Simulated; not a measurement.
# LiF (Fm-3m): H_F, q = 0

One charge state (0) of a hydrogen on a lattice site in LiF (Fm-3m), run in a cell of 128 host atoms with 1 F taken out and 1 H put in.

Method: plane-wave PAW DFT, LDA; relaxation and single points of a defect supercell.

## Step 1: Starting point

The cell holds 128 atoms: 64 Li, 63 F and 1 H. Its edges and angles: a = 11.056 Å, b = 11.056 Å, c = 11.056 Å, α = 60.0°, β = 60.0°, γ = 60.0°. It derives from LiF (space group Fm-3m). Nearest the centre at fractional (0.375, 0.625, 0.375): H52 at 0.00 Å, Li59 at 1.95 Å, Li53 at 1.95 Å, Li91 at 1.95 Å, Li83 at 1.95 Å, Li85 at 1.95 Å, Li61 at 1.95 Å, F28 at 2.76 Å.

Screening for the image-charge correction: ε∞ = 2.09, ε0 = 9.00, computed on the host (DFPT, PBEsol, on the r2SCAN cell), and a cell off the functional's own equilibrium shifts the ionic part.

The cell's shortest repeat is 11.1 Å.

## Step 2: Relaxation, LDA

Each atom starts 0.05 Å or so off its site in a random direction: a symmetric start keeps its symmetry, and would miss off-centre moves and Jahn–Teller distortions. Forces are taken at the zone centre alone.

q0.relax_smeared/input.yaml reads:

```yaml
crystal:
  lattice:
    - [0.0, 1.95444212, 1.95444212]
    - [1.95444212, 0.0, 1.95444212]
    - [1.95444212, 1.95444212, 0.0]
  atoms:
    - { symbol: Li, position: [0.0, 0.0, 0.0] }
    - { symbol: F, position: [0.5, 0.5, 0.5] }
  supercell: [4, 4, 4]
  defects: [{ substitution: { at: 51, symbol: H } }]
basis:
  ecutwfc: 420
  xc_grid: 2
hamiltonian:
  xc: lda
kpoints:
  mp_grid: { grid: [1, 1, 1] }
scf:
  occupations: { method: fermi_dirac, width: 0.01 }
  max_iter: 80
output:
  forces: true
  charged_corrections: { epsilon: 2.09, static_epsilon: 9.0 }
relax:
  f_tol: 0.01
  max_steps: 80
  random_displacement: { amplitude: 0.05, seed: 7 }
checkpoint:
  write: "../q0.relax_smeared.run"
  compress: false
  write_wavefunctions: true
  write_every: 100000
```

Command:

```sh
$ dft run input.yaml --threads 4 --pin off --max-ram 14131MiB --backend cpu --events-out ev --progress --plain --runs-dir out
```

Numbers of over 12 decimals in the logs are rounded to 6 here.

Log:

```text
[... repeated set-up lines and file paths are left out, and long positions are rounded to six places ...]
Engine: dft, aarch64-unknown-linux-gnu
Pseudopotentials: kind: paw
Pseudopotential: Li, paw, valence charge 3, recommended cutoff 420 eV (normal), Li.paw
Pseudopotential: F, paw, valence charge 7, recommended cutoff 420 eV (normal), F.paw
Pseudopotential: H, paw, valence charge 1, recommended cutoff 420 eV (normal), H.paw
Functional definition: SPW92
  exchange = slater_x
  correlation = pw_c
Crystal: 128 atoms, lattice volume = 955.605 Å³
Basis set: ecut = 420 eV, 18643 PW (Γ), exchange–correlation on 150×150×150 points (8 copies of the dense FFT grid, shifted against one another)
Bands: 445, of which v1, the nominal top of the filled ones, is band 317 counted from 1 (316 counted from 0)
Symmetry: 1 space group operations
k-points: 1
Non-local potential: Li, projectors of the file, l = 0: 3, l = 1: 2, l = 2: 1
Non-local potential: F, projectors of the file, l = 0: 2, l = 1: 2, l = 2: 1
Non-local potential: H, projectors of the file, l = 0: 2, l = 1: 1
PAW form: soft (Blöchl's): semilocal exchange-correlation on the pseudo side does not see the compensation charge
PAW frozen core: F, regenerated for the run's functional, and the local potential with it (the file was generated under x = pbe(κ = 0.804, μ = 0.219515), c = pbe(β = 0.066725))
PAW one-centre angular grid: Li, 110 points (default); XC on 64 Gauss nodes
PAW one-centre angular grid: F, 110 points (default); XC on 64 Gauss nodes
PAW one-centre angular grid: H, 110 points (default); XC on 64 Gauss nodes
Initial density: superposition of atomic densities (neutral atoms: chi_scale 0, normalization atom), corrected by the library's trained network
Initial wavefunctions: pseudopotential atomic-orbital guess
Functional: x = slater, c = lda
SCF iter   1: F=—  HF=-63136.225490 eV  |F-HF|=—  |Δ(HF+E_count)|=         —  Δρ=2.28e-2  dr2=3.30e0  ethr=1.77e-3  ⟨swp⟩=6.0  Hψ=1866  notcnv=0  defer=65
preconditioner: auto → Resta (q_TF=auto, 2.548 Å⁻¹)  ε∞=2.8  [insulator: Δε(μ)=7.502 eV  Ē_g=20.326 eV  σ=0.010 eV  W_gap=1.00  n_scr=282 (ndim 8)  ℏωp=27.0 eV  f_vac=0.000  D(μ)=0.00/eV (n_scr^D=0)  ε∞_Penn≈2.8]
SCF iter   2: F=—  HF=-63134.973064 eV  |F-HF|=—  |Δ(HF+E_count)|=    1.25e0  Δρ=5.60e-3  dr2=8.14e-2  ethr=5.21e-4  ⟨swp⟩=2.0  Hψ=653  notcnv=0  defer=124
SCF iter   3: F=—  HF=-63134.905554 eV  |F-HF|=—  |Δ(HF+E_count)|=   6.75e-2  Δρ=2.28e-3  dr2=2.32e-2  ethr=1.28e-5  ⟨swp⟩=2.0  Hψ=642  notcnv=0  defer=124
SCF iter   4: F=—  HF=-63134.892953 eV  |F-HF|=—  |Δ(HF+E_count)|=   1.26e-2  Δρ=3.62e-4  dr2=8.41e-4  ethr=3.65e-6  ⟨swp⟩=2.0  Hψ=642  notcnv=0  defer=124
SCF iter   5: F=—  HF=-63134.894834 eV  |F-HF|=—  |Δ(HF+E_count)|=   1.88e-3  Δρ=2.01e-4  dr2=2.00e-4  ethr=1.33e-7  ⟨swp⟩=2.0  Hψ=574  notcnv=0  defer=124
SCF iter   6: F=—  HF=-63134.894776 eV  |F-HF|=—  |Δ(HF+E_count)|=   5.79e-5  Δρ=3.78e-5  dr2=6.31e-6  ethr=3.15e-8  ⟨swp⟩=2.0  Hψ=573  notcnv=0  defer=124
SCF iter   7: F=-63134.894776 eV  HF=-63134.894776 eV  |F-HF|=1.97e-7  |Δ(HF+E_count)|=   4.80e-8  Δρ=7.73e-6  dr2=3.06e-7  ethr=3.94e-10  ⟨swp⟩=3.0  Hψ=1083  notcnv=0
SCF 1 converged in 7 iterations: F = -63134.894776 eV  dr2 = 3.06e-7
  greatest PAW one-centre occupation: 1.000 electrons in one spin orbital (limit 2), on the Li atom at site 24 (counted from 0), in its partial waves of l = 0
relax step   1: F+E_penalty+E_count = -63134.89477573 eV  Δ(F+E_penalty+E_count) = +0.000e0 eV  max|allowed force component| = 5.289e-1 eV/Å  Δτ_max = 0.0000 Å  (7 SCF iters, dr2 threshold 2.50e-6 eV, accepted)
[... the SCF cycles and remarks between the steps are left out from here to the last step ...]
relax step   2: F+E_penalty+E_count = -63135.38813121 eV  Δ(F+E_penalty+E_count) = -4.934e-1 eV  max|allowed force component| = 3.165e-1 eV/Å  Δτ_max = 0.0826 Å  (5 SCF iters, dr2 threshold 1.75e-5 eV, accepted)
relax step   3: F+E_penalty+E_count = -63135.83655753 eV  Δ(F+E_penalty+E_count) = -4.484e-1 eV  max|allowed force component| = 1.076e-2 eV/Å  Δτ_max = 0.0478 Å  (6 SCF iters, dr2 threshold 6.26e-6 eV, accepted)
relax step   4: F+E_penalty+E_count = -63135.83656069 eV  Δ(F+E_penalty+E_count) = -3.155e-6 eV  max|allowed force component| = 1.075e-2 eV/Å  Δτ_max = 0.0000 Å  (3 SCF iters, accepted)
SCF iter   1: F=—  HF=-63135.835179 eV  |F-HF|=—  |Δ(HF+E_count)|=         —  Δρ=2.81e-4  dr2=3.50e-4  ethr=6.64e-7  ⟨swp⟩=4.0  Hψ=959  notcnv=0  defer=124
SCF iter   2: F=—  HF=-63135.835158 eV  |F-HF|=—  |Δ(HF+E_count)|=   2.12e-5  Δρ=1.49e-4  dr2=1.11e-4  ethr=5.52e-8  ⟨swp⟩=1.0  Hψ=512  notcnv=0  defer=124
SCF iter   3: F=—  HF=-63135.835137 eV  |F-HF|=—  |Δ(HF+E_count)|=   2.13e-5  Δρ=2.82e-5  dr2=4.40e-6  ethr=1.75e-8  ⟨swp⟩=2.0  Hψ=578  notcnv=0  defer=124
SCF iter   4: F=—  HF=-63135.836976 eV  |F-HF|=—  |Δ(HF+E_count)|=   1.84e-3  Δρ=8.51e-6  dr2=3.23e-7  ethr=6.93e-10  ⟨swp⟩=2.0  Hψ=574  notcnv=0  defer=124
SCF iter   5: F=-63135.836976 eV  HF=-63135.836976 eV  |F-HF|=2.91e-11  |Δ(HF+E_count)|=   3.57e-8  Δρ=1.62e-6  dr2=1.34e-8  ethr=1.58e-11  ⟨swp⟩=3.0  Hψ=1025  notcnv=0
SCF 5 converged in 5 iterations: F = -63135.836976 eV  dr2 = 1.34e-8
relax step   5: F+E_penalty+E_count = -63135.83697623 eV  Δ(F+E_penalty+E_count) = -4.155e-4 eV  max|allowed force component| = 4.426e-4 eV/Å  Δτ_max = 0.0029 Å  (5 SCF iters, accepted)
NSCF: frozen V_eff on 1 k-points
the band table was solved once a step of the walk had ended and its energy, with any forces and stress, was formed, with the checks that follow a solve (1873 applications of the Hamiltonian). They found nothing against the state; [...]
SCF converged after 5 iterations
Free energy (F): -63135.836976 eV
Harris-Foulkes:  -63135.836976 eV  (|F-HF|=2.91e-11)
Internal energy: -63135.836976 eV  (E = F + TS)
E sigma→0 (E₀):  -63135.836976 eV
Fermi energy:    7.339034 eV
--- Per-component energies (eV) ---
  E_band       = -7173.631982
  E_kinetic    = 14516.015067
  E_local      = -39181.924363  (includes V_loc(G=0)·N_el)
  E_nonlocal   = 2681.854762
  E_hartree    = 13584.147077
  E_xc         = -5688.216610
  E_vxc        = -7371.691094  (∫ρ·V_xc dr)
  E_paw        = -13023.109853  (= ΣΔE_a)
  E_vpaw       = -4986.314717  (= ΣTr[D̂ρ^β])
  E_aug_tail   = 0.129444  (compensation charges beyond the density's cutoff)
  E_ewald      = -36031.867360
  E_core_change = 7.134858  (= ΣΔE_core)
  E_smearing   = -0.000000  (= −TS)
  E_closure    = -0.000000  (closes the sum)
  Σ components = -63135.836976   (vs F -63135.836976, Δ=0.00e0)
--- Forces (eV/Å), atoms counted from 1 ---
  atom   1  Li     0.00008762     0.00006883     0.00000488
  atom   2  F     -0.00014935     0.00007990     0.00013750
  [... 43 atoms left out ...]
  atom  46  F      0.00017922     0.00040432    -0.00001806
  [... 5 atoms left out ...]
  atom  52  H      0.00006463     0.00009596     0.00014374
  atom  53  Li    -0.00007171    -0.00007445    -0.00028488
  atom  54  F      0.00014955     0.00004407    -0.00015878
  [... 4 atoms left out ...]
  atom  59  Li     0.00000372     0.00000854     0.00007245
  [... 1 atom left out ...]
  atom  61  Li     0.00037814     0.00002712     0.00000634
  [... 21 atoms left out ...]
  atom  83  Li    -0.00026975     0.00004228    -0.00011564
  atom  84  F      0.00004907     0.00044258     0.00005224
  atom  85  Li     0.00007895     0.00015589    -0.00006259
  [... 5 atoms left out ...]
  atom  91  Li     0.00004292    -0.00004994     0.00024979
  [... 37 atoms left out ...]
  max |Σ_I F_I| component: 1.33e-5 eV/Å
--- Band table (eV) ---
  k-point 0: bands = ["-38.2585", "-38.2107", "-38.2106", "-38.2106", [... 437 left out ...] "19.6363", "19.6439", "19.6599", "19.6599"]
--- Relaxed structure (5 steps of the walk, 5 accepted, 0 SCFs on fresh bases) ---
  F+E_penalty+E_count = -63135.83697623 eV   max|allowed force component| = 4.426e-4 eV/Å
  atoms:
    - { symbol: Li, position: [-6.67516011232571e-5, 0.000131, 1.657545394719431e-5] }
    - { symbol: F, position: [0.124939, 0.125109, 0.125037] }
    [... 43 atoms left out ...]
    - { symbol: F, position: [0.374953, 0.374960, 0.625190] }
    [... 5 atoms left out ...]
    - { symbol: H, position: [0.374953, 0.625103, 0.375047] }
    - { symbol: Li, position: [0.249346, 0.499501, 0.500654] }
    - { symbol: F, position: [0.374962, 0.625105, 0.625195] }
    [... 4 atoms left out ...]
    - { symbol: Li, position: [0.249339, 0.750718, 0.249435] }
    [... 1 atom left out ...]
    - { symbol: Li, position: [0.249353, 0.750710, 0.500649] }
    [... 21 atoms left out ...]
    - { symbol: Li, position: [0.500561, 0.499501, 0.249441] }
    - { symbol: F, position: [0.625103, 0.625107, 0.375045] }
    - { symbol: Li, position: [0.500568, 0.499497, 0.500654] }
    [... 5 atoms left out ...]
    - { symbol: Li, position: [0.500563, 0.750714, 0.249441] }
    [... 37 atoms left out ...]
```

Wall time 50 s (4 threads of Arm Neoverse V1, shared host); peak memory 1.5 GiB; 3.1 min of CPU time.

Step by step:

| step | energy less that of the first step (eV) | largest force component (eV/Å) |
| --- | --- | --- |
| 1 | 0.0000 | 0.5289 |
| 2 | -0.4934 | 0.3165 |
| 3 | -0.9418 | 0.0108 |
| 4 | -0.9418 | 0.0108 |
| 5 | -0.9422 | 0.0004 |

The largest force component ends at 0.0004 eV/Å, within the tolerance of 0.01 eV/Å. The energy fell by 0.94 eV, counted from the randomly displaced start.

Neighbours of H52 at the end:

| atom | distance (Å) |
| --- | --- |
| Li83 | 1.964 |
| Li53 | 1.964 |
| Li61 | 1.964 |
| Li91 | 1.964 |
| Li85 | 1.964 |
| Li59 | 1.964 |
| F50 | 2.766 |
| F46 | 2.766 |
| F22 | 2.766 |
| F20 | 2.766 |
| F76 | 2.766 |
| F28 | 2.766 |
| F44 | 2.766 |
| F60 | 2.766 |
| F82 | 2.766 |
| F58 | 2.766 |

[end of part 1 of 2]

[Logs are printed without paths, hosts, clocks, repeated set-up lines and the standing remarks that a program may print on its own settings, such as how far it seeks lower states.]

[Hosts, paths, dates, database ids (printed as entryN), source tags and the programs' standing remarks are cut or masked in the printed files.]

[A defect's name tells the site on which it was built; relaxed atoms can leave that site.]

[For some hosts the program warned that the k-mesh of the response run may be too coarse for force constants and the static dielectric constant; such warnings are not shown here.]
